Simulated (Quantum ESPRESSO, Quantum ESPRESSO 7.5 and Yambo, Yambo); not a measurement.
# TePb (Fm-3m): G0W0 on several meshes in Yambo

Aim: the GW shift of TePb (Fm-3m) against the k mesh.

Method: PBE and many-body steps on it, plane waves, in Quantum ESPRESSO 7.5 and Yambo 5.3.0.

## (1) Set-up

Symmetry: Fm-3m, No. 225, cubic system. Conventional cell: a = 6.462 Å, b = 6.462 Å, c = 6.462 Å, α = 90.00°, β = 90.00°, γ = 90.00°. Nearest to Te lie 6 Pb at 3.23 Å. Pb has 6 Te at 3.23 Å nearest. Farther neighbours and most contacts between anions are not listed.

The cell and positions come from the Crystallography Open Database and are kept as given unless a step says otherwise. Spin-orbit coupling is left out unless a step names it.

## (2) Empty states on the mesh, 4×4×4 mesh, 456 bands

This step: Quantum ESPRESSO 7.5; DFT, PBE, plane waves, norm-conserving pseudopotentials.

The sums over transitions need many empty states on a uniform mesh; this step solves for them.

File pw.in:

```
&control
  calculation = 'nscf'
  prefix = 'x'
  outdir = 'o'
  pseudo_dir = 'pseudo'
/
&system
  ibrav = 0
  nat = 2
  ntyp = 2
  ecutwfc = 88.0
  nbnd = 456
  force_symmorphic = .true.
/
&electrons
  conv_thr = 1e-9
  electron_maxstep = 80
  diago_full_acc = .true.
  diago_thr_init = 5e-6
/
ATOMIC_SPECIES
  Te 127.6 Te.upf
  Pb 207.2 Pb.upf
CELL_PARAMETERS angstrom
  -0.0000000000 3.2310000000 3.2310000000
  3.2310000000 0.0000000000 3.2310000000
  3.2310000000 3.2310000000 0.0000000000
ATOMIC_POSITIONS crystal
  Te 0.5000000000 0.5000000000 0.5000000000
  Pb 0.0000000000 0.0000000000 0.0000000000
K_POINTS automatic
  4 4 4 0 0 0
```

Command:

```sh
$ OMP_NUM_THREADS=1 mpirun -n 8 pw.x -nk 4 -in pw.in > pw.out
```

Output:

```text
Program PWSCF v.7.5 starts

     This program is part of the open-source Quantum ESPRESSO suite
     for quantum simulation of materials; please cite
         "P. Giannozzi et al., J. Phys.:Condens. Matter 21 395502 (2009);
         "P. Giannozzi et al., J. Phys.:Condens. Matter 29 465901 (2017);
         "P. Giannozzi et al., J. Chem. Phys. 152 154105 (2020);
     in publications or presentations arising from this work. More details at

     Atomic positions and unit cell read from directory:
     o/x.save/

     Message from routine setup:
[...]
-148.2927-129.0559 -98.3157 -98.3157 -98.3157 -70.7414 -70.7414 -70.7414
[...]
[... 45 further rows ...]
   193.5160 194.3123 194.3123 195.0343 195.4684 196.6236 196.6236 196.9474
   196.9474 197.3605 197.4478 197.4478 199.0269 199.0269 199.1610 199.4570

          k = 0.3536 0.0000 0.0000 (  6374 PWs)   bands (ev):

     [... further k-points ...]

     highest occupied, lowest unoccupied level (ev):    10.5849   11.3227

     XML data file, pseudopotentials, collected wavefunctions

=------------------------------------------------------------------------------=
   JOB DONE.
=------------------------------------------------------------------------------=
```

Elapsed: 57 s, on 8 MPI ranks of Arm Neoverse V2, shared host; peak memory 1.6 GiB.

Numbers from this step:

* gap: 0.7378 eV
* k of the valence top: 0, 0, -0.5
* k of the conduction bottom: 0, 0, -0.5
* least direct gap: 0.7378 eV
* k points computed: 8
* lowest point of the top converged band, above the valence top: 186.0499 eV

On this mesh the gap is 0.738 eV.

The density comes from a self-consistent run that is not shown.

## (3) Conversion and set-up

This step: Yambo 5.3.0; conversion and set-up on PBE, plane waves, norm-conserving pseudopotentials.

The states are converted to the many-body program's format and the q mesh is built.

Command:

```sh
$ (cd o/x.save; p2y > p2y.log; mv SAVE ../..); yambo > setup.log
```

Output:

```text
 Yambo, version 5.3.0

 [02] CORE Variables Setup
 =========================

  [02.01] Unit cells
  ==================

  Cell kind             :  FCC
  Atoms in the cell     :  Te  Pb
  number of Te atoms    :  1
  number of Pb atoms    :  1

  List of atomic masses
  Mass of Te    :  127.6000
  Mass of Pb    :  207.2000

  List of atomic coordinates    : [cc]
  Te1       :  6.105705  6.105705  6.105705  order 1
  Pb1       :  0.000000  0.000000  0.000000  order 2

  Alat factors          :  6.105705  6.105705  6.105705 [a.u.]
  Direct lattice volume :  455.2369 [a.u.]
[...]
==========================================

 IBZ Q-points                                      :   8
 BZ  Q-points                                      :   64

 K/Q-points units:
 rlu = crystal or reduced units; cc = cartesian coordinates; iku = interal k-units

 Q [1]          [rlu]:  0.000000  0.000000  0.000000
 Q [2]          [rlu]:  0.12654E-17  0.12654E-17  0.25000
 Q [3]          [rlu]: -0.25308E-17 -0.25308E-17 -0.50000
[...]
Q [7]          [rlu]: -0.14476E-16 -0.50000     -0.50000
 Q [8]          [rlu]:  0.250000 -0.500000 -0.250000

  [03.01] X indexes
  =================

   [03.01.01] Sigma indexes
   ========================

 [06] Game Over & Game summary
```

Hardware: 1 MPI rank.

## (4) 4×4×4

G0W0 replaces the xc potential by the self-energy, built once from these orbitals. Only a window of levels is corrected, while the sums run over the empty bands that the input names.

This step: G0W0 on PBE, plane waves, norm-conserving pseudopotentials.

File gw2.in:

```
HF_and_locXC
gw0
dyson
ppa
em1d
rim_cut
RandQpts= 1000000
RandGvec= 1 RL
EXXRLvcs= 88 Ry
VXCRLvcs= 352 Ry
Chimod= "HARTREE"
% BndsRnXp
 1 | 199 |
%
NGsBlkXp= 15.5 Ry
% LongDrXp
 1 | 1 | 1 |
%
% GbndRnge
 1 | 199 |
%
DysSolver= "n"
ExtendOut
PPAPntXp= 27.21138 eV
% QPkrange
 3 | 3 | 22 | 25 |
 1 | 1 | 22 | 25 |
%
```

Command:

```sh
$ OMP_NUM_THREADS=1 mpirun -n 8 yambo -F gw2.in -J gw2 -C gw2 > gw2.log
```

Output:

```text
 Yambo, version 5.3.0

 [02] CORE Variables Setup
 =========================

  [... cell, symmetries and grids as in the set-up ...]

  [02.05] Energies & Occupations
  ==============================

  [X] === General ===
  [X] Electronic Temperature                        :  0.000000  0.000000 [eV K]
  [X] Bosonic    Temperature                        :  0.000000  0.000000 [eV K]
  [X] Finite Temperature mode                       : no
  [X] El. density                                   :  0.68189E+24 [cm-3]
  [X] Fermi Level                                   :  10.58492 [eV]

  [X] === Gaps and Widths ===
  [X] Conduction Band Min                           :  0.737769 [eV]
  [X] Valence Band Max                              :  0.000000 [eV]
  [X] Filled Bands                                  :  23
  [X] Empty Bands                                   :    24   456
  [X] Direct Gap                                    :  0.737769 [eV]
  [X] Direct Gap localized at k                     :  3
  [X] Indirect Gap                                  :  0.737769 [eV]
  [X] Indirect Gap between kpts                     :  3  3
  [X] Last valence band width                       :  2.797112 [eV]
  [X] 1st conduction band width                     :  3.341498 [eV]

 [03] Transferred momenta grid and indexing
 ==========================================

 IBZ Q-points                                      :   8
 BZ  Q-points                                      :   64

 K/Q-points units:
 rlu = crystal or reduced units; cc = cartesian coordinates; iku = interal k-units

 Q [1]          [rlu]:  0.000000  0.000000  0.000000
 Q [2]          [rlu]:  0.12654E-17  0.12654E-17  0.25000
 Q [3]          [rlu]: -0.25308E-17 -0.25308E-17 -0.50000
 Q [4]          [rlu]:  0.72382E-17  0.25000      0.25000
 Q [5]          [rlu]:  0.11223E-16  0.25000      0.50000
 Q [6]          [rlu]: -0.25308E-17  0.25000     -0.25000
 Q [7]          [rlu]: -0.14476E-16 -0.50000     -0.50000
 Q [8]          [rlu]:  0.250000 -0.500000 -0.250000

 [04] Coloumb potential Random Integration (RIM)
 ===============================================

  [04.01] RIM initialization
  ==========================

  * Diagonal components only detected *

  8 x (sBL volume)        :  0.068110 [a.u.]
  sBZ random points       :  1000000
  Points outside the sBZ  :   7968281
  RL volume               :  0.544882 [a.u.]
  Integrated volume       :  0.547051 [a.u.]

  [04.02] RIM integrals
  =====================

  Gamma point sphere radius             :  0.074078 [a.u.]
  Points outside the sphere             :   800476
  [Int_sBZ(q=0) 1/q^2]*(Vol_sBZ)^(-1/3) =:  7.776341
                                 should be <:  7.795600

  Summary of Coulomb integrals for non-metallic bands |Q|[au] RIM/Bare

  Q [1] 0.100000E-4 0.997530 * Q [2] 0.222800 1.068455
  Q [4] 0.257267 1.068048 * Q [6] 0.363830 1.030576
  Q [5] 0.426629 1.023062 * Q [3] 0.445599 1.020719
  Q [7] 0.514534 1.016898 * Q [8] 0.575266 1.013869

 [WARNING] [Xp] User bands 1-199 break level degeneracy

 [05] Dipoles
 ============

  [05.01] Setup: observables and procedures
  =========================================

  [WARNING] [x,Vnl] slows the Dipoles computation. To neglect it rename the ns.kb_pp file

 [06] Dynamic Dielectric Matrix (PPA)
 ====================================

 [SLK-Inversion]  Pools        :  2
 [SLK-Inversion]  BLACS grid   :  2  2

 [WR./gw2//ndb.pp]---------------------------------------------------------------
  Brillouin Zone Q/K grids (IBZ/BZ)                :    8   64    8   64
  RL vectors                                       :   7631 [WF]
  Coulomb cutoff potential                         : none
  Electronic Temperature                           :  0.000000 [K]
  Bosonic    Temperature                           :  0.000000 [K]
  PPA    diel. fun.  energies                      : Perdew, Burke & Ernzerhof(X)+Perdew, Burke & Ernzerhof(C)
  wavefunctions                                    : Perdew, Burke & Ernzerhof(X)+Perdew, Burke & Ernzerhof(C)
  Global Gauge                                     : length
  X matrix size                                    :   537
  X band range                                     :    1  199
  X e/h energy range                               : -1.000000 -1.000000 [eV]
  X Time ordering                                  : R
  X Hxc Kernel                                     : HARTREE
  X Drude frequency                                :  0.000000  0.000000
  X poles                                          :  100.0000 [o/o]
  RL vectors in the sum                            :   7631
  [r,Vnl] included                                 : yes
  Field direction                                  :  0.577350E-5  0.577350E-5  0.577350E-5
  BZ energy Double Grid                            : no
  BZ energy DbGd points                            : 0
  BZ Q point size factor                           : -1.000000
  X Optical Averaged directions                    : none

 [07] Local Exchange-Correlation + Non-Local Fock
 ================================================

 [VXC] Plane waves :   50701
 [EXS] Plane waves :   6423

 QP @ state[ 1 ] K range:  1  1
 QP @ state[ 1 ] b range:  22  25
 QP @ state[ 2 ] K range:  3  3
 QP @ state[ 2 ] b range:  22  25

 [xc] Functional : Perdew, Burke & Ernzerhof(X)+Perdew, Burke & Ernzerhof(C)
 [xc] LIBXC used to calculate xc functional
  PP Number of Atomic Species                      :  2
  NLCC RL compoments                               :   50701
  PP Number of Atomic Species                      :  2
  NLCC RL compoments                               :   50701

 [xc] E_xc :  -36.33993 [Ha]
      E_xc :  -72.67985 [Ry]

  Local XC kind (lXC) : Perdew, Burke & Ernzerhof(X)+Perdew, Burke & Ernzerhof(C)
  Non-Local XC kind (nlXC) : Hartree-Fock

  Corrections @ K [1] :  [eV]
 <22|nlXC|22> = -14.28362 -0.94986E-17 <22|lXC|22> = -12.32322 -0.94384E-16
 <23|nlXC|23> = -14.28361  0.18324E-17 <23|lXC|23> = -12.32322 -0.18817E-20
 <24|nlXC|24> = -7.103757  0.87236E-18 <24|lXC|24> = -11.61031  0.20463E-19
 <25|nlXC|25> = -7.103549  0.15344E-17 <25|lXC|25> = -11.61031  0.94669E-16

  Corrections @ K [3] :  [eV]
 <22|nlXC|22> = -14.45687 -0.19927E-17 <22|lXC|22> = -12.69163 -0.70803E-16
 <23|nlXC|23> = -13.78948  0.98672E-17 <23|lXC|23> = -13.00956 -0.59025E-16
 <24|nlXC|24> = -7.211472 -0.37320E-17 <24|lXC|24> = -10.33769 -0.94403E-16
 <25|nlXC|25> = -7.562364 -0.77562E-18 <25|lXC|25> = -10.66489 -0.10622E-15

 [08] Dyson equation: Newton solver
 ==================================

  [08.01] G0W0 (W PPA)
  ====================

  [  GW  ] Bands range     :    1  199
  [GW/PPA] G damping       :  0.100000 [eV]

  QP @ state[ 1 ] K range:  1  1
  QP @ state[ 1 ] b range:  22  25
  QP @ state[ 2 ] K range:  3  3
  QP @ state[ 2 ] b range:  22  25

   Sc/G bands                                       :    1  199
   Sc/G damping                                     :  0.100000 ev
   Sc bands terminator                              : no
   Sx RL components                                 :   6423

   QP @ state[ 1 ] K range                          :  1  1
   QP @ state[ 1 ] b range                          :  22  25
   QP @ state[ 2 ] K range                          :  3  3
   QP @ state[ 2 ] b range                          :  22  25
   GF energies kind                                 : Perdew, Burke & Ernzerhof(X)+Perdew, Burke & Ernzerhof(C)
   GF WF`s kind                                     : Perdew, Burke & Ernzerhof(X)+Perdew, Burke & Ernzerhof(C)
   Xs energies kind                                 : Perdew, Burke & Ernzerhof(X)+Perdew, Burke & Ernzerhof(C)
   Xs WF`s kind                                     : Perdew, Burke & Ernzerhof(X)+Perdew, Burke & Ernzerhof(C)

 [11] Game Over & Game summary
```

This step gave:

- G0W0 gap on the points computed: 0.9134 eV
- starting gap on the mesh: 0.7378 eV
- k of the valence top: 0, 0, -0.5
- k of the conduction bottom: 0, 0, -0.5
- least direct G0W0 gap on the computed points: 0.9134 eV
- Z at the valence top: 0.7968
- Z at the conduction bottom: 0.8061

The gap on the mesh goes from 0.74 eV to 0.91 eV, a correction of +0.18 eV.

## (5) Empty states on the mesh, 2×2×2 mesh, 199 bands

This step: Quantum ESPRESSO 7.5; DFT, PBE, plane waves, norm-conserving pseudopotentials.

Edit pw.in of step 2 so:

```diff
@@ -11,3 +11,3 @@
   ecutwfc = 88.0
-  nbnd = 456
+  nbnd = 199
   force_symmorphic = .true.
@@ -31,2 +31,2 @@
 K_POINTS automatic
-  4 4 4 0 0 0
+  2 2 2 0 0 0
```

Command:

```sh
$ OMP_NUM_THREADS=1 mpirun -n 8 pw.x -nk 4 -in pw.in > pw.out
```

Output:

```text
[banner, memory and clock lines left out]
Program PWSCF v.7.5 starts

     Atomic positions and unit cell read from directory:
     o/x.save/

     Message from routine setup:
     using ibrav=0 with symmetry is DISCOURAGED, use correct ibrav instead

     Message from routine divide_et_impera:
     suboptimal parallelization: some nodes have no k-points

     bravais-lattice index     =            0
     lattice parameter (alat)  =       8.6348  a.u.
     unit-cell volume          =     455.2369 (a.u.)^3
     number of atoms/cell      =            2
[...]
[... 13 further rows ...]
[...]
107.0576 107.4232 108.5677 108.5677 109.1250 110.8784 110.8784

          k =-0.7071 0.0000 0.0000 (  6346 PWs)   bands (ev):

  -148.2927-129.0559 -98.3157 -98.3157 -98.3157 -70.7414 -70.7414 -70.7414
[...]
51.0116  52.2739  52.2739  52.6442  52.6640  52.6640  53.8225  55.1281
     [... 13 further rows ...]
   104.4816 104.8823 104.8823 104.9611 104.9909 105.2716 105.6170 105.8637
   105.8637 106.7529 106.7918 106.7918 107.6875 107.6876 107.9034

     highest occupied, lowest unoccupied level (ev):    10.5849   11.3227

     XML data file, pseudopotentials, collected wavefunctions
```

Run time: 8.4 s. Hardware: 8 MPI ranks; peak memory 0.73 GiB; 66 s of CPU time.

Numbers from this step:

* gap: 0.7378 eV
* k of the valence top: 0, 0, -0.5
* k of the conduction bottom: 0, 0, -0.5
* least direct gap: 0.7378 eV
* k points computed: 3
* lowest point of the top converged band, above the valence top: 97.3185 eV

On this mesh the gap is 0.738 eV.

[end of part 1 of 2]

[Paths, hosts, dates, memory and timing lines, banners, echoed tables and standing remarks are left out of the program output.]

[Logs are printed without paths, hosts, clocks, repeated set-up lines and the standing remarks that a program may print on its own settings, such as how far it seeks lower states.]

[Runs of the session that timed out or met a known fault of the program may be left out.]

[Hosts, paths, dates, database ids (printed as entryN), source tags and the programs' standing remarks are cut or masked in the printed files.]
